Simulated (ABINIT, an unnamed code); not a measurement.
**Quasiparticle gap of Sr2H6Ru (Fm-3m) in ABINIT**

Wanted: ground state, empty states, screening and self-energy for Sr2H6Ru (Fm-3m).

Program: ABINIT 10.8.3. Level of theory: LDA and many-body steps on it, plane waves. Results are calculated unless marked as measured.

## 1. The structure

Symmetry: Fm-3m, No. 225, cubic system. Conventional cell: a = 7.600 Å, b = 7.600 Å, c = 7.600 Å, α = 90.00°, β = 90.00°, γ = 90.00°. Nearest to Sr lie 12 H at 2.69 Å. Nearest to H lie 1 Ru at 1.69 Å and 4 H at 2.40 Å and 4 Sr at 2.69 Å. Nearest to Ru lie 6 H at 1.69 Å. Farther neighbours are not listed.

The cell and positions come from the Crystallography Open Database and are kept as given unless a step says otherwise.

## 2. Ground state

This step: ABINIT 10.8.3; DFT, LDA, plane waves, norm-conserving pseudopotentials.

The ground-state density comes first.

run.abi

```
acell 3*1.0 Angstrom
rprim 
  0.000000000000 3.800000000000 3.800000000000
  3.800000000000 0.000000000000 3.800000000000
  3.800000000000 3.800000000000 -0.000000000000
ntypat 3
znucl 38 1 44
natom 9
typat 1 1 2 2 2 2 2 2 3
xred 
  0.250000000000 0.250000000000 0.250000000000
  0.750000000000 0.750000000000 0.750000000000
  0.777000000000 0.223000000000 0.223000000000
  0.223000000000 0.777000000000 0.223000000000
  0.223000000000 0.777000000000 0.777000000000
  0.777000000000 0.223000000000 0.777000000000
  0.223000000000 0.223000000000 0.777000000000
  0.777000000000 0.777000000000 0.223000000000
  0.000000000000 0.000000000000 0.000000000000
pp_dirpath "pseudos"
pseudos "Sr.upf, H.upf, Ru.upf"
ecut 40
ngkpt 6 6 6
nshiftk 1
shiftk 0 0 0
kptopt 1
chksymbreak 0
nband 29
occopt 1
tolvrs 1e-10
nstep 60
prtwf 0
optforces 0
optstress 0
indata_prefix "in"
outdata_prefix "out"
tmpdata_prefix "tmp"
```

On the command line:

```sh
$ OMP_NUM_THREADS=1 mpirun -n 4 abinit run.abi > log
```

Numbers of over 12 decimals in the logs are rounded to 6 here.

What it wrote:

```text
.Version 10.8.3 of ABINIT. v10.8.2 released Aug 2026.

 Symmetries : space group Fm -3 m (#225); Bravais cF (face-center cubic)
================================================================================
 Values of the parameters that define the memory need of the present run
     intxc =       0    ionmov =       0      iscf =       7    lmnmax =       6
     lnmax =       6     mgfft =      60  mpssoang =       3    mqgrid =    3001
     natom =       9  nloc_mem =       1    nspden =       1   nspinor =       1
    nsppol =       1      nsym =      48    n1xccc =    2501    ntypat =       3
    occopt =       1   xclevel =       1
-    mband =          29        mffmem =           1         mkmem =           4
       mpw =        8980          nfft =      216000          nkpt =          16
================================================================================
  Rough estimation (10% accuracy) of disk space for files :
================================================================================

--------------------------------------------------------------------------------
------------- Echo of variables that govern the present computation ------------
--------------------------------------------------------------------------------
 -outvars: echo values of preprocessed input variables --------
            acell      1.8897261259E+00  1.8897261259E+00  1.8897261259E+00 Bohr

      chksymbreak           0
             ecut      4.00000000E+01 Hartree
-          fftalg         312

              ixc       -1012
              kpt      0.00000000E+00  0.00000000E+00  0.00000000E+00
                       1.66666667E-01  0.00000000E+00  0.00000000E+00
                       3.33333333E-01  0.00000000E+00  0.00000000E+00
                       5.00000000E-01  0.00000000E+00  0.00000000E+00
                       1.66666667E-01  1.66666667E-01  0.00000000E+00
                       3.33333333E-01  1.66666667E-01  0.00000000E+00
                       5.00000000E-01  1.66666667E-01  0.00000000E+00
                      -3.33333333E-01  1.66666667E-01  0.00000000E+00
                      -1.66666667E-01  1.66666667E-01  0.00000000E+00
   [... 5 further rows ...]
                      -3.33333333E-01  3.33333333E-01  1.66666667E-01
                      -3.33333333E-01  5.00000000E-01  1.66666667E-01
         kptrlatt        6    0    0      0    6    0      0    0    6
          kptrlen      6.09324600E+01
P           mkmem           4
            natom           9
            nband          29
            ngfft          60      60      60
             nkpt          16
            nstep          60
             nsym          48
           ntypat           3
              occ      2.000000  2.000000  2.000000  2.000000  2.000000  2.000000
                       2.000000  2.000000  2.000000  2.000000  2.000000  2.000000
                       2.000000  2.000000  2.000000  2.000000  2.000000  2.000000
                       2.000000  2.000000  2.000000  0.000000  0.000000  0.000000
                       0.000000  0.000000  0.000000  0.000000  0.000000
        optforces           0
        optstress           0
            prtwf           0
            rprim      0.0000000000E+00  3.8000000000E+00  3.8000000000E+00
[...]
spgroup         225

           tolvrs      1.00000000E-10

             xred      2.5000000000E-01  2.5000000000E-01  2.5000000000E-01
[...]
znucl       38.00000    1.00000   44.00000

================================================================================

 chkinp: Checking input parameters for consistency.

================================================================================
== DATASET  1 ==================================================================
-   mpi_nproc: 4, omp_nthreads: 1 (-1 if OMP is not activated)

--- !DatasetInfo
iteration_state: {dtset: 1, }
dimensions: {natom: 9, nkpt: 16, mband: 29, nsppol: 1, nspinor: 1, nspden: 1, mpw: 8980, }
cutoff_energies: {ecut:  40.0, pawecutdg:  -1.0, }
electrons: {nelect:   4.20000000E+01, charge:   0.00000000E+00, occopt:   1.00000000E+00, tsmear:   1.00000000E-02, }

 Real(R)+Recip(G) space primitive vectors, cartesian coordinates (Bohr,Bohr^-1):
 R(1)=  0.0000000  7.1809593  7.1809593  G(1)= -0.0696286  0.0696286  0.0696286
 R(2)=  7.1809593  0.0000000  7.1809593  G(2)=  0.0696286 -0.0696286  0.0696286
 R(3)=  7.1809593  7.1809593  0.0000000  G(3)=  0.0696286  0.0696286 -0.0696286
 Unit cell volume ucvol=  7.4058922E+02 bohr^3
 Angles (23,13,12)=  6.00000000E+01  6.00000000E+01  6.00000000E+01 degrees

 getcut: wavevector=  0.0000  0.0000  0.0000  ngfft=  60  60  60
         ecut(hartree)=     40.000   => boxcut(ratio)=   2.07519

--- Pseudopotential description ------------------------------------------------
- Sr Generated using ONCVPSP code by D. R. Hamann
- 38.00000  10.00000  180309                  znucl, zion, pspdat
12 -1012 2 -1 1812                            pspcod,pspxc,lmax,lloc,mmax
     nproj     2     2     2
  pspatm : epsatm=   12.22067766
         --- l  ekb(1:nproj) -->
[...]
pspatm: atomic psp has been read  and splines computed

- H Generated using ONCVPSP code by D. R. Hamann
-  1.00000   1.00000  180309                  znucl, zion, pspdat
12 -1012 1 -1 1180                            pspcod,pspxc,lmax,lloc,mmax
     nproj     2     1     0
  pspatm : epsatm=    0.35439867
         --- l  ekb(1:nproj) -->
[...]
1   -0.275071
 pspatm: atomic psp has been read  and splines computed

- Ru Generated using ONCVPSP code by D. R. Hamann
- 44.00000  16.00000  180309                  znucl, zion, pspdat
12 -1012 2 -1 1548                            pspcod,pspxc,lmax,lloc,mmax
     nproj     2     2     2
  pspatm : epsatm=   20.30498890
         --- l  ekb(1:nproj) -->
[...]
pspatm: atomic psp has been read  and splines computed

   1.96865492E+03                                ecore*ucvol(ha*bohr**3)
--------------------------------------------------------------------------------

_setup2: Arith. and geom. avg. npw (full set) are    8948.681    8948.659

================================================================================

--- !BeginCycle
iteration_state: {dtset: 1, }
solver: {iscf: 7, nstep: 60, nline: 4, wfoptalg: 0, }
tolerances: {tolvrs: 1.00E-10, }

     iter   Etot(hartree)      deltaE(h)  residm     vres2
 ETOT  1  -173.17289202766    -1.732E+02 6.435E-02 4.376E+02
 ETOT  2  -173.16920413574     3.688E-03 5.144E-03 1.569E+03
 ETOT  3  -173.33021066018    -1.610E-01 1.245E-02 1.199E+01
 ETOT  4  -173.33171072040    -1.500E-03 6.591E-03 1.384E+00
 ETOT  5  -173.33176131714    -5.060E-05 2.902E-03 1.014E-01
 ETOT  6  -173.33176453975    -3.223E-06 7.634E-04 1.550E-02
 ETOT  7  -173.33176584740    -1.308E-06 5.576E-04 3.760E-04
 ETOT  8  -173.33176587744    -3.004E-08 3.997E-04 3.077E-06
 ETOT  9  -173.33176587762    -1.773E-10 3.556E-04 5.268E-08
 ETOT 10  -173.33176587764    -2.044E-11 2.300E-04 1.516E-09
 ETOT 11  -173.33176587762     1.268E-11 1.795E-04 1.414E-12

 At SCF step   11       vres2   =  1.41E-12 < tolvrs=  1.00E-10 =>converged.

--- !ResultsGS
iteration_state: {dtset: 1, }
comment   : Summary of ground state results
lattice_vectors:
- [  0.0000000,   7.1809593,   7.1809593, ]
- [  7.1809593,   0.0000000,   7.1809593, ]
- [  7.1809593,   7.1809593,  -0.0000000, ]
lattice_lengths: [  10.15541,   10.15541,   10.15541, ]
lattice_angles: [ 60.000,  60.000,  60.000, ] # degrees, (23, 13, 12)
lattice_volume:   7.4058922E+02
convergence: {deltae:  1.268E-11, res2:  1.414E-12, residm:  1.795E-04, diffor:  0.000E+00, }
etotal    :  -1.73331766E+02
entropy   :   0.00000000E+00
fermie    :   1.73849779E-01
cartesian_stress_tensor: null
pressure_GPa: null
xred      :
- [  2.5000E-01,   2.5000E-01,   2.5000E-01, Sr]
- [  7.5000E-01,   7.5000E-01,   7.5000E-01, Sr]
- [  7.7700E-01,   2.2300E-01,   2.2300E-01,  H]
- [  2.2300E-01,   7.7700E-01,   2.2300E-01,  H]
- [  2.2300E-01,   7.7700E-01,   7.7700E-01,  H]
- [  7.7700E-01,   2.2300E-01,   7.7700E-01,  H]
- [  2.2300E-01,   2.2300E-01,   7.7700E-01,  H]
- [  7.7700E-01,   7.7700E-01,   2.2300E-01,  H]
- [  0.0000E+00,   0.0000E+00,   0.0000E+00, Ru]
cartesian_forces: null
force_length_stats: {min: null, max: null, mean: null, }

 Integrated electronic density in atomic spheres:
 ------------------------------------------------
 Atom  Sphere_radius  Integrated_density
[...]
================================================================================

 ----iterations are completed or convergence reached----

 Mean square residual over all n,k,spin=   13.732E-07; max=  17.946E-05
 reduced coordinates (array xred) for    9 atoms
[...]
0.223000000000      0.777000000000      0.777000000000
       0.777000000000      0.223000000000      0.777000000000
       0.223000000000      0.223000000000      0.777000000000
       0.777000000000      0.777000000000      0.223000000000
       0.000000000000      0.000000000000      0.000000000000
 rms dE/dt=  0.0000E+00; max dE/dt=  0.0000E+00; dE/dt below (all hartree)
    1       0.000000000000      0.000000000000      0.000000000000
    2       0.000000000000      0.000000000000      0.000000000000
    3       0.000000000000      0.000000000000      0.000000000000
    4       0.000000000000      0.000000000000      0.000000000000
    5       0.000000000000      0.000000000000      0.000000000000
    6       0.000000000000      0.000000000000      0.000000000000
    7       0.000000000000      0.000000000000      0.000000000000
    8       0.000000000000      0.000000000000      0.000000000000
    9       0.000000000000      0.000000000000      0.000000000000

 cartesian coordinates (angstrom) at end:
    1      1.900000     1.900000     1.900000
[...]
5      5.905200     3.800000     3.800000
    6      3.800000     5.905200     3.800000
    7      3.800000     3.800000     1.694800
    8      3.800000     3.800000     5.905200
    9      0.000000     0.000000     0.000000
 length scales=  1.889726125908  1.889726125908  1.889726125908 bohr
              =  1.000000000000  1.000000000000  1.000000000000 angstroms
 prteigrs : about to open file out_EIG
 Fermi (or HOMO) energy (hartree) =   0.17385   Average Vxc (hartree)=  -0.36361
 Eigenvalues (hartree) for nkpt=  16  k points:
 kpt#   1, nband= 29, wtk=  0.00463, kpt=  0.0000  0.0000  0.0000 (reduced coord)
  -2.41545   -1.31746   -1.31746   -1.31746   -1.06253   -1.05991   -0.40811   -0.40811
  -0.40811   -0.39796   -0.39796   -0.39796   -0.04604    0.03482    0.03482    0.09685
   0.09685    0.09685    0.17385    0.17385    0.17385    0.31041    0.31041    0.34620
   0.44532    0.44532    0.44533    0.46010    0.46010
 prteigrs : prtvol=0 or 1, do not print more k-points.

--- !EnergyTerms
iteration_state     : {dtset: 1, }
comment             : Components of total free energy in Hartree
kinetic             :  5.41768333981759E+01
hartree             :  4.64794223361155E+01
xc                  : -3.58239240645979E+01
Ewald energy        : -1.02803543245196E+02
psp_core            :  2.65822788309306E+00
local_psp           : -1.55456885091088E+02
non_local_psp       :  1.74381029058737E+01
total_energy        : -1.73331765877624E+02
total_energy_eV     : -4.71659762999397E+03
band_energy         : -2.00705396002810E+01

== END DATASET(S) ==============================================================
================================================================================

 -outvars: echo values of variables after computation  --------
           etotal     -1.7333176588E+02
            nband          29
             nkpt          16
          spgroup         225
 [... the other variables as echoed above ...]

 Calculation completed.
```

Elapsed: 2.6 min, on 4 MPI ranks of AMD EPYC 7571, shared host; peak memory 0.54 GiB.

This step gave:

```
total energy               : -4716.5976 eV
gap                        : 2.093 eV
k of the valence top       : 0, 0, 0
k of the conduction bottom : 0.5, 0.5, 0
least direct gap           : 2.154 eV
```

The gap is indirect, with the least direct gap 0.06 eV higher.

(Continued in part 2 of 3.)

[Paths, hosts, dates, memory and timing lines, banners, echoed tables and standing remarks are left out of the program output.]

[Logs are printed without paths, hosts, clocks, repeated set-up lines and the standing remarks that a program may print on its own settings, such as how far it seeks lower states.]

[Runs of the session that timed out or met a known fault of the program may be left out.]

[Hosts, paths, dates, database ids (printed as entryN), source tags and the programs' standing remarks are cut or masked in the printed files.]

[G0W0 gaps are taken among the corrected bands and points alone; a level outside them can change the order at an edge.]

[Where the unnamed code stands beside ABINIT at settings called matched, ABINIT's density can come from a denser mesh and the files from another edition; pairs whose starting gaps differed by over 0.03 eV were left out, so agreement reads better than it is.]
